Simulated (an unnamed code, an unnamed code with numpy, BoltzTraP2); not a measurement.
# Band extrema and thermoelectric coefficients of VO2F, part 4 of 4

How do electrons and holes move in VO2F? Find the band edges, their curvature and the transport coefficients against doping.

unnamed code; DFT PBEsol, scalar-relativistic, plane waves, PAW.

So far. Step 9 (Effective masses): The refined gap is 2.602 eV, within a few meV of the value on the ground-state mesh. Step 10 (Transport from the interpolated bands): The thermal density-of-states mass of electrons, 5.2 mₑ, differs from 7.0 mₑ from the curvature and the valley count: the parabola holds only over less than kT, as along a flat, narrow band, or the sum near the edge is coarse.

### 11. The same bands in BoltzTraP2 (continued)

Resolved: 1.6 or more steps of the interpolation mesh to the thermal or Fermi wavevector, and some 400 points in the thermal shell; interpolated between the rows of .condtens and .halltens to the stated doping. Transport, by row:

```csv
T (K),"doping (cm^-3, + holes)",mu - E_VBM (eV),S x (uV/K),S y (uV/K),S z (uV/K),sigma/tau x (1/(Ω m s)),sigma/tau y (1/(Ω m s)),sigma/tau z (1/(Ω m s)),kappa_e/tau x (W/(m K s)),kappa_e/tau y (W/(m K s)),kappa_e/tau z (W/(m K s)),"R_H xyz, B along z (cm³/C)",resolved by the mesh
300,-1.00e21,2.678,-73.4,-80.6,-74.6,1.12e18,3.60e19,5.48e18,5.71e12,2.17e14,2.79e13,-0.00235,no
300,-3.00e20,2.615,-172.9,-187.6,-166.6,3.96e17,1.11e19,1.95e18,1.69e12,5.37e13,8.29e12,-0.00776,no
300,-1.00e20,2.578,-258.4,-274.9,-258.4,1.37e17,3.72e18,6.76e17,5.50e11,1.87e13,2.68e12,-0.0239,no
300,-3.00e19,2.544,-358.2,-374.6,-361.1,4.19e16,1.14e18,2.06e17,1.63e11,5.70e12,7.97e11,-0.0793,no
300,-1.00e19,2.515,-451.7,-468,-455.5,1.40e16,3.81e17,6.90e16,5.43e10,1.91e12,2.65e11,-0.237,no
300,-1.00e18,2.455,-649.6,-665.8,-653.8,1.41e15,3.82e16,6.91e15,5.42e9,1.90e11,2.64e10,-2.37,no
300,1.00e18,0.1656,694.8,732.7,713.4,3.48e15,1.23e16,1.78e16,1.66e10,4.72e10,8.48e10,6.52,yes
300,1.00e19,0.1059,496.7,534.3,515.1,3.48e16,1.23e17,1.78e17,1.67e11,4.73e11,8.53e11,0.652,yes
300,3.00e19,0.0771,402.6,439.5,420.6,1.04e17,3.70e17,5.33e17,5.02e11,1.42e12,2.57e12,0.217,yes
300,1.00e20,0.0447,300.6,335.5,317.4,3.48e17,1.24e18,1.78e18,1.69e12,4.78e12,8.62e12,0.0646,yes
300,3.00e20,0.0124,211,240,224.5,1.04e18,3.70e18,5.34e18,5.19e12,1.47e13,2.65e13,0.0211,yes
300,1.00e21,-0.0326,122.9,134.9,131.2,3.46e18,1.20e19,1.77e19,1.90e13,5.30e13,9.71e13,0.00594,no
550,-1.00e21,2.662,-127,-149.5,-114.1,9.23e17,3.38e19,4.52e18,6.36e12,3.70e14,3.08e13,-0.0028,yes
550,-3.00e20,2.58,-224.8,-244.6,-215.2,3.22e17,1.06e19,1.58e18,1.94e12,1.01e14,9.42e12,-0.0086,yes
550,-1.00e20,2.521,-317.6,-337.4,-309.3,1.12e17,3.55e18,5.49e17,6.45e11,3.29e13,3.13e12,-0.0255,yes
550,-3.00e19,2.461,-420.6,-440.4,-412.9,3.40e16,1.07e18,1.67e17,1.93e11,9.78e12,9.37e11,-0.0846,yes
550,-1.00e19,2.408,-515,-534.8,-507.5,1.14e16,3.57e17,5.59e16,6.43e10,3.25e12,3.12e11,-0.254,yes
550,-1.00e18,2.299,-713.3,-733.1,-705.8,1.14e15,3.57e16,5.60e15,6.39e9,3.24e11,3.10e10,-2.54,yes
550,1.00e18,0.3382,769.2,774.8,780.3,3.42e15,1.08e16,1.75e16,2.82e10,6.30e10,1.44e11,6.11,yes
550,1.00e19,0.2289,571,576.4,582.1,3.42e16,1.08e17,1.75e17,2.83e11,6.31e11,1.45e12,0.61,yes
550,3.00e19,0.1765,476.6,481.6,487.5,1.02e17,3.23e17,5.24e17,8.52e11,1.89e12,4.36e12,0.203,yes
550,1.00e20,0.1182,373.7,377.7,384.3,3.42e17,1.07e18,1.75e18,2.85e12,6.33e12,1.46e13,0.0606,yes
550,3.00e20,0.0628,281.3,282.6,291.1,1.02e18,3.18e18,5.24e18,8.66e12,1.92e13,4.43e13,0.0199,yes
550,1.00e21,-0.0061,185.2,177.9,193.1,3.39e18,1.01e19,1.74e19,2.99e13,6.54e13,1.53e14,0.00567,yes
800,-1.00e21,2.634,-159.7,-194,-144.3,7.48e17,3.24e19,3.65e18,7.33e12,4.86e14,3.55e13,-0.00307,yes
800,-3.00e20,2.53,-259.8,-290.7,-246.5,2.58e17,1.00e19,1.26e18,2.17e12,1.42e14,1.05e13,-0.00961,yes
800,-1.00e20,2.448,-353.5,-383.5,-340.9,8.93e16,3.36e18,4.37e17,7.20e11,4.67e13,3.49e12,-0.0284,yes
800,-3.00e19,2.363,-456.9,-486.7,-444.6,2.71e16,1.01e18,1.33e17,2.16e11,1.39e13,1.05e12,-0.0941,yes
800,-1.00e19,2.287,-551.5,-581.2,-539.2,9.08e15,3.38e17,4.45e16,7.18e10,4.64e12,3.48e11,-0.282,yes
800,-1.00e18,2.128,-749.9,-779.5,-737.6,9.09e14,3.38e16,4.45e15,7.17e9,4.63e11,3.47e10,-2.82,yes
800,1.00e18,0.5224,816.1,797.9,821.3,3.34e15,9.24e15,1.71e16,3.66e10,6.39e10,1.87e11,5.48,yes
800,1.00e19,0.3636,618.1,599.5,623.1,3.34e16,9.24e16,1.71e17,3.68e11,6.41e11,1.88e12,0.547,yes
800,3.00e19,0.2875,523.6,504.8,528.5,1.00e17,2.77e17,5.12e17,1.11e12,1.92e12,5.65e12,0.182,yes
800,1.00e20,0.2034,420.4,400.9,425.1,3.34e17,9.18e17,1.71e18,3.69e12,6.41e12,1.89e13,0.0543,yes
800,3.00e20,0.1246,327.2,305.8,331.4,9.99e17,2.72e18,5.11e18,1.11e13,1.93e13,5.70e13,0.0178,yes
800,1.00e21,0.0305,228.5,200.6,230.9,3.31e18,8.65e18,1.69e19,3.79e13,6.43e13,1.94e14,0.00498,yes
```

Where its mesh resolves the carriers it lies within 1 µV/K of the own sums, in the mean over directions.

### 12. Transport again, with the gap or the interpolation changed

Another number of star functions tests whether the interpolation has settled.

This step: DFT PBEsol, scalar-relativistic, plane waves, PAW (unnamed code with numpy post-processing).

Mean of the diagonal. Seebeck coefficient against n-type doping:

```csv
n-type doping (cm^-3),300 K (μV/K),600 K (μV/K),900 K (μV/K)
1.0e17,-858,-925,-967
1.0e18,-659,-726,-768
3.0e18,-564,-632,-674
1.0e19,-461,-528,-570
3.0e19,-366,-433,-476
1.0e20,-264,-330,-372
3.0e20,-172,-237,-278
1.0e21,-82.7,-138,-178
```

Mean of the diagonal. Table of Seebeck coefficient by p-type doping:

```csv
p-type doping (cm^-3),300 K (μV/K),600 K (μV/K),900 K (μV/K)
1.0e17,913,982,1022
1.0e18,714,784,823
3.0e18,620,689,729
1.0e19,516,586,625
3.0e19,421,491,530
1.0e20,318,388,427
3.0e20,225,294,333
1.0e21,130,194,231
```

Settings: bands on 10×10×8 points, 505 star functions (2 a point), sums on 48×48×40; no shift of the gap.

For p-type 1e18 cm⁻³ at 900 K the Seebeck coefficient goes from 823 to 823 µV/K.

### 13. What came out

* gap: 2.602 eV, indirect
* valence-band maximum: k = (0.12, -0.12, -0.5)
* conduction-band minimum: V
* electron masses (mₑ): 0.647, 2.68, 48.8
* electron valleys: 2
* hole valleys: 2
* hole masses along [100], from the top branch down (mₑ): 7.78
* hole masses along [001], from the top branch down (mₑ): 1.57
* Seebeck coefficient at 300 K, n-type 1e19 cm⁻³ (x, y, z): -456, -472, -455 µV/K
* Seebeck coefficient at 300 K, p-type 1e19 cm⁻³ (x, y, z): 498, 530, 520 µV/K

VO2F has an indirect gap of 2.60 eV at this level, from k = (0.12, -0.12, -0.5) to V, with conductivity masses of 1.6 mₑ (from the curvature) for electrons and 2.5 mₑ (thermal average) for holes. The conduction valley is strongly anisotropic: its heaviest mass is 75 times its lightest. At 1e20 cm⁻³ and 300 K the power factor over τ is about equal for electrons and holes. BoltzTraP2 and the finer own interpolation differ by 1 µV/K in the median over 5 shared points, 1 at most. Between 1e17 and 1e18 cm⁻³ the Seebeck coefficient of holes falls by 198 µV/K, the (k/e) ln 10 = 198 µV/K a decade of a non-degenerate gas. At 300 K and 1e18 cm⁻³ the holes give a Lorenz number of 1.47e-8 V²/K², against 1.86e-8 for one parabolic band: bands that are flat along one direction or narrow against kT pull it down (1.49e-8 in two dimensions). At 300 K and 1e18 cm⁻³ the electrons give a Lorenz number of 1.48e-8 V²/K², against 1.86e-8 for one parabolic band: bands that are flat along one direction or narrow against kT pull it down (1.49e-8 in two dimensions). Semilocal functionals usually give gaps that are too small, and light masses that are too light along with them. The run has no spin, although the cell holds d or f elements that can carry moments. Heavy hole masses rest on level differences of a few meV, which the changing plane-wave count disturbs at this cutoff; they can be off by a quarter.

Measured cost of this study's runs, whether or not they are used above (PBEsol, VO2F, 4 atoms), all on 2 threads of Intel Xeon 6975P-C (Granite Rapids), shared host:

| program | run | k-mesh | cutoff | dense mesh | wall time |
| --- | --- | --- | --- | --- | --- |
| unnamed code | cell relaxation | 8×8×6 | 420 eV | – | 2.3 min |
| unnamed code | SCF, dense-mesh levels and bands, from a saved state | 8×8×6 | 420 eV | 10×10×8 | 9.2 s |
| BoltzTraP2 | BoltzTraP2 interpolation and integration | – | – | 10×10×8 | 2.4 s |

[Launcher and loader lines and one remark on files are left out of these logs.]

[Logs are printed without paths, hosts, clocks, repeated set-up lines and the standing remarks that a program may print on its own settings, such as how far it seeks lower states.]

[Hosts, paths, dates, database ids (printed as entryN), source tags and the programs' standing remarks are cut or masked in the printed files.]
